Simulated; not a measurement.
Planning a run of the program on SiO2 (Ima2). The input:

```yaml
crystal:
  lattice:
    - [-5.1085, 3.97895, 2.47825]
    - [5.1085, -3.97895, 2.47825]
    - [5.1085, 3.97895, -2.47825]
  atoms:
    - { symbol: Si, position: [0.8566, 0.60183, 0.45843] }
    - { symbol: Si, position: [0.1434, 0.39817, 0.54157] }
    - { symbol: Si, position: [0.8566, 0.89817, 0.75477] }
    - { symbol: Si, position: [0.1434, 0.10183, 0.24523] }
    - { symbol: O, position: [0.87536, 0.7641, 0.26992] }
    - { symbol: O, position: [0.49418, 0.60544, 0.73008] }
    - { symbol: O, position: [0.87536, 0.10544, 0.61126] }
    - { symbol: O, position: [0.49418, 0.2641, 0.38874] }
    - { symbol: O, position: [0.9661, 0.79157, 0.67453] }
    - { symbol: O, position: [0.11704, 0.29157, 0.32547] }
    - { symbol: O, position: [0.09431, 0.59431, 0.5] }
    - { symbol: O, position: [0.09431, 0.09431, 0.0] }
kpoints:
  mp_grid: { grid: [6, 6, 6] }
hamiltonian:
  xc: lda
  pseudopotentials: { kind: paw, paw: { folder: soft_1 }, xc_functional: pbe }
scf:
  occupations: { method: fermi_dirac, width: 0.02 }
relax:
  f_tol: 0.01
output:
  write_density: true
  write_potential: true
  elf: true
  volumetric_format: npy
```

```sh
dft run input.yaml --threads 2 --pin off --max-ram 73728MiB --backend cuda --events-out ev --progress --plain --runs-dir out --devices 1 --max-vram 13GiB
```

How long will it take on 1 × NVIDIA H100 80GB HBM3 (shared by 6 runs) with 2 threads of AMD EPYC 7R13 (Zen 3), shared host, and how much memory?

It took 34 s; on shared hardware allow 17 s to 68 s. Peak host memory was 1.1 GiB. The sizes that set the cost: 3965 plane waves a state, 46 irreducible k points and 31 SCF cycles.

[Paths, hosts, dates, memory and timing lines, banners, echoed tables and standing remarks are left out of the program output.]

[Logs are printed without paths, hosts, clocks, repeated set-up lines and the standing remarks that a program may print on its own settings, such as how far it seeks lower states.]

[Runs of the session that timed out or met a known fault of the program may be left out.]

[Cells called generated may have been cut or substituted from an entry of the Crystallography Open Database or the Materials Project.]

[Hosts, paths, dates, database ids (printed as entryN), source tags and the programs' standing remarks are cut or masked in the printed files.]
